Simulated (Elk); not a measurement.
## Bands of OsCl4 in the lowest magnetic state tried

Wanted: the exchange-split electronic structure of OsCl4.

Program: Elk 11.2.3 (patched build). Level of theory: PBE with U = 1.88 eV on Os d; all-electron APW+lo, Dirac cores, scalar-relativistic bands. Results are calculated unless marked as measured.

## Step 1: The structure

Symmetry: Cmmm, No. 65, orthorhombic system. The conventional cell has a = 7.929 Å, b = 8.326 Å, c = 3.560 Å, α = 90.00°, β = 90.00°, γ = 90.00°. Os has 6 Cl at 2.26 to 2.38 Å nearest. Nearest to Cl lie 2 Os at 2.38 Å. Nearest to Cl lie 1 Os at 2.26 Å. Farther neighbours and most contacts between anions are not listed.

## Step 2: Ground-state run

Bands and densities of states are read from a converged potential, so the magnetic state comes first.

This is the lowest of the starts that converged (ferro +).

Moments are seeded by fields in the spheres (the last three columns under atoms), set against the wanted direction and reduced each loop.

Input file elk.in:

```
tasks
  0

xctype
  20

rgkmax
  7.0

nempty
  12

swidth
  0.002

reducebf
  0.6

epsengy
  1e-05

maxscl
  100

lmaxi
  2

spinpol
  .true.

sppath
  './'

avec
  7.49181922108 -7.86692985682 0.00000000000
  7.49181922108 7.86692985682 0.00000000000
  0.00000000000 0.00000000000 6.72742500367

atoms
  2
  'Os.in'
  1
  0.0000000000 0.0000000000 0.0000000000   0.000000 0.000000 -0.300000
  'Cl.in'
  4
  0.8106000000 0.1894000000 0.5000000000   0.000000 0.000000 0.000000
  0.1894000000 0.8106000000 0.5000000000   0.000000 0.000000 0.000000
  0.2852000000 0.2852000000 0.0000000000   0.000000 0.000000 0.000000
  0.7148000000 0.7148000000 0.0000000000   0.000000 0.000000 0.000000

ngridk
  6 6 6

dft+u
  1 1
  1 2 0.069089 0.000000
```

Run with:

```bash
$ OMP_NUM_THREADS=2 elk
```

Numbers of over 12 decimals in the logs are rounded to 6 here.

What it wrote:

```text
Warning(gndstate): core states of species 2 leak from the muffin-tin :   0.1960120163E-03
Warning(gndstate): forces or DFT+U at lmaxo under 8 : 6
  [figures from our tests cut]: type lmaxo 8 and lmaxapw 10

--- INFO.OUT ---
┌─────────────────────────┐
│ Elk code version 11.2.3 │
└─────────────────────────┘

All units are atomic (Hartree, Bohr, etc.)

┌─────────────────────────────────────────────────┐
│ Ground-state run starting from atomic densities │
└─────────────────────────────────────────────────┘

Lattice vectors :
   7.491819221      -7.866929857       0.000000000
   7.491819221       7.866929857       0.000000000
   0.000000000       0.000000000       6.727425004

Species : 1 (Os)
 parameters loaded from : Os.in
 name : osmium
 nuclear charge    :   -76.00000000
 electronic charge :    76.00000000
 atomic mass :    346768.0767
 muffin-tin radius :    2.365066863
 number of radial points in muffin-tin :   1393
 inner part over the whole radius :   0.9995894752E-02
 number on inner part of muffin-tin    :    996
 approximate nuclear radius :   0.1019601503E-03
 number of mesh points to nuclear radius :    527
 atomic positions (lattice), magnetic fields (Cartesian) :
  1 :   0.00000000  0.00000000  0.00000000    0.00000000  0.00000000 -0.30000000

Species : 2 (Cl)
 parameters loaded from : Cl.in
 name : chlorine
 nuclear charge    :   -17.00000000
 electronic charge :    17.00000000
 atomic mass :    64626.86550
 muffin-tin radius :    1.858266821
 number of radial points in muffin-tin :    793
 inner part over the whole radius :   0.9925388576E-02
 number on inner part of muffin-tin    :    552
 approximate nuclear radius :   0.6305718926E-04
 number of mesh points to nuclear radius :    255
 atomic positions (lattice), magnetic fields (Cartesian) :
  1 :  -0.18940000  0.18940000  0.50000000    0.00000000  0.00000000  0.00000000
  2 :   0.18940000 -0.18940000  0.50000000    0.00000000  0.00000000  0.00000000
  3 :   0.28520000  0.28520000  0.00000000    0.00000000  0.00000000  0.00000000
  4 :  -0.28520000 -0.28520000  0.00000000    0.00000000  0.00000000  0.00000000

Total number of atoms per unit cell :    5
Total muffin-tin volume :    162.9298514
 ratio of muffin-tin to unit cell volume :   0.2054609224

Spin treatment :
 spin-polarised
 global magnetic field (Cartesian) :    0.000000000       0.000000000       0.000000000
 collinear magnetisation in z-direction

Number of Bravais lattice symmetries :    8
Number of crystal symmetries         :    8
Crystal has inversion symmetry
Real symmetric eigensolver will be used

k-point grid :      6     6     6
k-point offset :    0.000000000       0.000000000       0.000000000
k-point set is reduced with full crystal symmetry group
Total number of k-points :       52

Muffin-tin radius times maximum |G+k| :    7.000000000
 using average radius
Maximum |G+k| for APW functions       :    3.572108677
Maximum (1/2)|G+k|²                   :    6.379980199
Maximum |G| for potential and density :    12.00000000
Constant for pseudocharge density :    7
 order of it for each species :   14  14
 order of it for pair densities of each species (exact exchange by exxq0 0: 14) :   14   8
Radial integration step length :    1

G-vector grid sizes :     42    42    27
Number of G-vectors :    23187

Maximum angular momentum used for
 APW functions            :    8
 outer part of muffin-tin :    6
 inner part of muffin-tin :    2

Number of empty states         :     60
Total number of valence states :    180
Total number of core states    :     86

Third-order local-orbitals added for an l without core states : T
Total number of local-orbitals :     59

Exchange-correlation functional :     20     0     0
 Perdew-Burke-Ernzerhof, Phys. Rev. Lett. 77, 3865 (1996)
 gradient requirement :    1
 generalised gradient approximation (GGA)

DFT+U calculation
 fully localised limit (FLL)
 see Phys. Rev. B 52, R5467 (1995)
 species : 1 (Os), l = 2, U =   0.06908900, J =   0.00000000

Smearing type :    3
 Fermi-Dirac
Smearing width :   0.2000000000E-02
Effective electronic temperature (K) :    631.5500496

Mixing type :    3
 Broyden mixing, J. Phys. A: Math. Gen. 17, L317 (1984)

Kohn-Sham potential initialised from atomic data

┌──────────────────────────────┐
│ Self-consistent loop started │
└──────────────────────────────┘

┌─────────────────┐
│ Loop number : 1 │
└─────────────────┘

Energies :
 Fermi                       :     0.55689028897930E-01
 sum of occupied eigenvalues :     -11671.264638607
 electron kinetic            :      21466.595745132
 core electron kinetic       :      20648.118154826
 Coulomb                     :     -40142.174570089
 Coulomb potential           :     -32562.448636076
 nuclear-nuclear             :     -1191.4503749632
 electron-nuclear            :     -45355.655498876
 Hartree                     :      6404.9313037502
 Madelung                    :     -23860.950252051
 xc potential                :     -575.34452172104
 xc effective B-field        :    -0.47629977521425E-01
 external B-field            :      0.000000
 exchange                    :     -446.20860378979
 correlation                 :     -7.323082
 DFT+U                       :     0.86059790534896E-01
 electron entropic           :    -0.14120802222690E-02
 total energy                :     -19129.025863097
 (external B-field energy excluded from total)

Density of states at Fermi energy :    111.2168061
 (states/Hartree/unit cell)

Estimated indirect band gap :   0.1422639366E-03
 from k-point 50 to k-point 32
Estimated direct band gap   :   0.1990869532E-03
 at k-point 52

Charges :
 core                        :    86.00000000
 valence                     :    58.00000000
 interstitial                :    12.36145619
 muffin-tins (core leakage)
  species : 1 (Os)
   atom 1                    :    73.13710763     (  0.6175716294E-06)
  species : 2 (Cl)
   atom 1                    :    14.54828646     (  0.1959659690E-03)
   atom 2                    :    14.54828646     (  0.1959659690E-03)
   atom 3                    :    14.70243163     (  0.1951706653E-03)
   atom 4                    :    14.70243163     (  0.1951706653E-03)
 total in muffin-tins        :    131.6385438
 total calculated charge     :    143.9984007
 total charge                :    144.0000000
 error                       :   0.1599322772E-02

Moments :
 interstitial                :   0.2925841083
 muffin-tins
  species : 1 (Os)
   atom 1                    :    1.559747592
  species : 2 (Cl)
   atom 1                    :   0.7740591664E-02
   atom 2                    :   0.7740591664E-02
   atom 3                    :   0.6611534806E-01
   atom 4                    :   0.6611534806E-01
 total in muffin-tins        :    1.707459471
 total moment                :    2.000043579

[... earlier loops left out ...]

┌──────────────────┐
│ Loop number : 30 │
└──────────────────┘

Energies :
 Fermi                       :     0.123030
 sum of occupied eigenvalues :     -11662.283303500
 electron kinetic            :      21474.383975910
 core electron kinetic       :      20648.238268591
 Coulomb                     :     -40148.580971197
 Coulomb potential           :     -32544.476925958
 nuclear-nuclear             :     -1191.4503749632
 electron-nuclear            :     -45386.453831819
 Hartree                     :      6429.3232355859
 Madelung                    :     -23876.342508218
 xc potential                :     -592.14717401291
 xc effective B-field        :    -0.43179459339178E-01
 external B-field            :      0.000000
 exchange                    :     -446.54774060618
 correlation                 :     -7.330685
 DFT+U                       :     0.106961
 electron entropic           :    -0.27251313617226E-05
 total energy                :     -19127.968462022
 (external B-field energy excluded from total)

Density of states at Fermi energy :   0.7165221566E-01
 (states/Hartree/unit cell)

Estimated indirect band gap :   0.2792737642E-01
 from k-point 13 to k-point 43
Estimated direct band gap   :   0.4096175348E-01
 at k-point 39

Charges :
 core                        :    86.00000000
 valence                     :    58.00000000
 interstitial                :    12.06895290
 muffin-tins (core leakage)
  species : 1 (Os)
   atom 1                    :    73.68781562     (  0.5756151396E-06)
  species : 2 (Cl)
   atom 1                    :    14.56011616     (  0.1955448553E-03)
   atom 2                    :    14.56011616     (  0.1955448553E-03)
   atom 3                    :    14.56149958     (  0.1960120163E-03)
   atom 4                    :    14.56149958     (  0.1960120163E-03)
 total in muffin-tins        :    131.9310471
 total calculated charge     :    143.9984122
 total charge                :    144.0000000
 error                       :   0.1587803189E-02

Moments :
 interstitial                :   0.3485168946
 muffin-tins
  species : 1 (Os)
   atom 1                    :    1.278821486
  species : 2 (Cl)
   atom 1                    :   0.2374605370E-01
   atom 2                    :   0.2374605370E-01
   atom 3                    :   0.1625309275
   atom 4                    :   0.1625309275
 total in muffin-tins        :    1.651375449
 total moment                :    1.999892343

┌──────────────────────────────┐
│ Self-consistent loop stopped │
└──────────────────────────────┘

Warning : core states of species 2 leak from the muffin-tin :   0.1960120163E-03

Warning : forces or DFT+U at lmaxo under 8 : 6

Wrote STATE.OUT
```

The job ended after 19 min (2 threads of Arm Neoverse V1, shared host; peak memory 0.34 GiB).

Spin moment in the muffin-tin sphere by atom:

| atom | spin moment in the muffin-tin sphere (μB) |
| --- | --- |
| Os1 | 1.28 |
| Cl2 | 0.02 |
| Cl3 | 0.02 |
| Cl4 | 0.16 |
| Cl5 | 0.16 |

Numbers from this step:

```yaml
density_of_states_at_the_fermi_level: 0.002633 states/eV/cell
moment_between_the_spheres: 0.3485 μB
magnetization: 2.000 μB
final_state: ferromagnetic
```

## Step 3: Bands and density of states

The potential is kept. Point names follow a standard table for this cell's lattice and can differ from other conventions. The density of states is interpolated from the levels on the mesh (so its value at the Fermi level can differ from the smeared one of the ground-state run), and the bands are solved anew along a path of special points.

elk.in: that of step 2 with these lines changed.

```diff
@@ -1,3 +1,7 @@
 tasks
-  0
+  10
+  20
+  15
+  33
+  73
 
@@ -42,3 +46,3 @@
   1
-  0.0000000000 0.0000000000 0.0000000000   0.000000 0.000000 -0.300000
+  0.0000000000 0.0000000000 0.0000000000   0.000000 0.000000 -0.000300
   'Cl.in'
@@ -56 +60,22 @@
   1 2 0.069089 0.000000
+
+wplot
+  300 60 1
+  -0.35000 0.25000
+
+plot1d
+  7 84
+  0.00000000 0.00000000 0.00000000
+  -0.50000000 0.50000000 0.00000000
+  -0.47672741 0.52327259 0.00000000
+  0.47672741 0.47672741 0.00000000
+  0.00000000 0.00000000 0.00000000
+  0.00000000 0.00000000 0.50000000
+  0.47672741 0.47672741 0.50000000
+
+plot3d
+  0 0 0
+  1 0 0
+  0 1 0
+  0 0 1
+  29 29 18
```

Run with:

```bash
$ OMP_NUM_THREADS=2 elk
```

What it wrote:

```text
┌─────────────────────────────────┐
│ Elk code version 11.2.3 started │
└─────────────────────────────────┘

Info(readinput): the functional depends on the density's gradient
 muffin-tin radial points multiplied by    2.00000
 (not where nrmtscf is given)

┌───────────────────┐
│ Current task : 10 │
└───────────────────┘
Info(checkmt): changed muffin-tin radius of species 1 (Os) from   2.8000 to   2.3651
Info(checkmt): changed muffin-tin radius of species 2 (Cl) from   2.2000 to   1.8583

Info(writedos):
 Total density of states written to TDOS.OUT

 Partial density of states written to PDOS_Sss_Aaaaa.OUT
 for all species and atoms

 Spin-quantisation axis :    0.000000000       0.000000000       1.000000000

 Eigenvalues of a random matrix symmetrised with the site
 symmetries in the Yₗₘ basis written to ELMIREP.OUT for all
 species and atoms. Degenerate eigenvalues correspond to
 irreducible representations of each site symmetry group

 Interstitial density of states written to IDOS.OUT

 Fermi energy is at zero in plots

 DOS units are states/Hartree/unit cell

┌───────────────────┐
│ Current task : 20 │
└───────────────────┘

Info(bandstr):
 Band structure plot written to BAND.OUT

 Fermi energy is at zero in plot

 Vertex location lines written to BANDLINES.OUT

┌───────────────────┐
│ Current task : 15 │
└───────────────────┘

Info(writelsj):
 muffin-tin L, S and J expectation values written to LSJ.OUT

┌───────────────────┐
│ Current task : 33 │
└───────────────────┘

Info(rhoplot): 3D density plot written to RHO3D.OUT

┌───────────────────┐
│ Current task : 73 │
└───────────────────┘

Info(vecplot):
 3D magnetisation density written to MAG3D.OUT

┌──────────────────┐
│ Elk code stopped │
└──────────────────┘
```

The job ended after 2.4 min (2 threads; peak memory 0.43 GiB).

The electronic bands at the labelled points (eV, zero at the Fermi level; # counts the bands kept):

| point | up #12 | up #13 | up #14 | up #15 | down #12 | down #13 | down #14 | down #15 |
| --- | --- | --- | --- | --- | --- | --- | --- | --- |
| Γ | -1.56 | -1.48 | -1.06 | -0.41 | -1.28 | -1.20 | 0.75 | 0.86 |
| 0.53 of the way | -1.80 | -1.68 | -0.62 | -0.41 | -1.54 | -1.40 | 0.87 | 1.05 |
| Y | -2.07 | -1.76 | -0.42 | -0.33 | -1.60 | -1.46 | 0.88 | 1.29 |
| C0 | -2.07 | -1.75 | -0.42 | -0.33 | -1.60 | -1.46 | 0.88 | 1.29 |
| halfway | -1.82 | -1.57 | -0.82 | -0.53 | -1.53 | -1.28 | 0.76 | 0.89 |
| Σ0 | -2.07 | -1.75 | -0.42 | -0.33 | -1.60 | -1.46 | 0.88 | 1.29 |
| 0.47 of the way | -1.71 | -1.57 | -0.62 | -0.51 | -1.48 | -1.29 | 0.78 | 1.01 |
| Γ | -1.56 | -1.48 | -1.06 | -0.41 | -1.28 | -1.20 | 0.75 | 0.86 |
| 0.47 of the way | -1.79 | -1.24 | -0.98 | -0.67 | -1.61 | -0.79 | 0.65 | 0.83 |
| Z | -2.27 | -1.73 | -0.87 | -0.53 | -2.01 | -1.11 | 0.65 | 1.02 |
| halfway | -2.10 | -1.71 | -0.92 | -0.83 | -1.86 | -1.09 | 0.49 | 0.70 |
| A0 | -1.72 | -1.71 | -1.19 | -0.80 | -1.49 | -1.09 | 0.44 | 0.49 |

The density of states has structure finer than the step of the table below, so its rows give means over 1 eV, whole bins alone (the curve runs from -9.52 to 6.75 eV). Peaks (eV: height): up -5.9: 4.01, -5.6: 3.79, -2.1: 5.40, -0.9: 4.32; down -4.8: 3.88, -1.9: 5.61, -1.7: 5.21, 0.7: 4.15; Os1 d up -5.9: 1.23, -1.3: 1.53, -0.9: 1.72, 1.9: 1.52; Os1 d down -0.8: 1.72, 0.7: 2.29, 2.4: 1.52, 3.3: 1.27; Cl2 p up -6.3: 0.470, -5.9: 0.557, -4.7: 0.524, -2.0: 0.686.

Density of states against energy, zero at the Fermi level; means over each step; values in states/eV/cell:

| energy (eV) | up | down | Os1 d up | Os1 d down | Cl2 p up | Cl2 p down |
| --- | --- | --- | --- | --- | --- | --- |
| -8 | 0 | 0 | 0 | 0 | 0 | 0 |
| -7 | 0.252 | 0.109 | 0.0205 | 0.00768 | 0.0413 | 0.0194 |
| -6 | 2.64 | 1.66 | 0.614 | 0.279 | 0.308 | 0.277 |
| -5 | 2.75 | 2.87 | 0.625 | 0.451 | 0.331 | 0.350 |
| -4 | 1.35 | 1.75 | 0.236 | 0.184 | 0.173 | 0.294 |
| -3 | 2.20 | 2.07 | 0.0876 | 0.148 | 0.232 | 0.186 |
| -2 | 3.10 | 3.41 | 0.358 | 0.200 | 0.323 | 0.309 |
| -1 | 2.59 | 1.13 | 1.08 | 0.534 | 0.117 | 0.0736 |
| 0 | 0.117 | 0.213 | 0.0404 | 0.116 | 0.00297 | 0.00249 |
| 1 | 0 | 1.79 | 0 | 0.997 | 0 | 0.0421 |
| 2 | 1.10 | 0.547 | 0.567 | 0.296 | 0.118 | 0.0491 |
| 3 | 0.903 | 1.45 | 0.423 | 0.742 | 0.0582 | 0.111 |
| 4 | 0 | 0 | 0 | 0 | 0 | 0 |
| 5 | 0.0120 | 5.8e-4 | 2.3e-4 | 1.2e-5 | 2.7e-4 | 3.2e-6 |
| 6 | 0.467 | 0.177 | 0.00795 | 0.00358 | 0.0176 | 0.00500 |

## Step 4: Outcome

```
state          : ferromagnetic
largest moment : 1.28 μB
```

Right at the Fermi level (the table gives means over its steps) the density of states is 0 states/eV a cell for spin up and 0 for spin down: a gap in both channels. Within the window shown, the centres of the Os1 d states of the two spins lie 1.3 eV apart, a rough measure of the splitting of the spins, to which the U adds. The state is the lowest of the starts that converged; no opposed start was among them. These are Kohn–Sham levels without spin–orbit coupling. With a GGA and lmaxo under 10 this build's totals carry angular errors that reach some ten meV an atom in oxides, so smaller differences are in doubt.

[Logs and program files are shortened in this print: banners, set-up blocks, solver, clock and traceback lines can be left out without a mark of their own.]

[Logs are printed without paths, hosts, clocks, repeated set-up lines and the standing remarks that a program may print on its own settings, such as how far it seeks lower states.]

[Hosts, paths, dates, database ids (printed as entryN), source tags and the programs' standing remarks are cut or masked in the printed files.]

[Where a cell is said to come from a database of computed structures, the database is the Materials Project.]
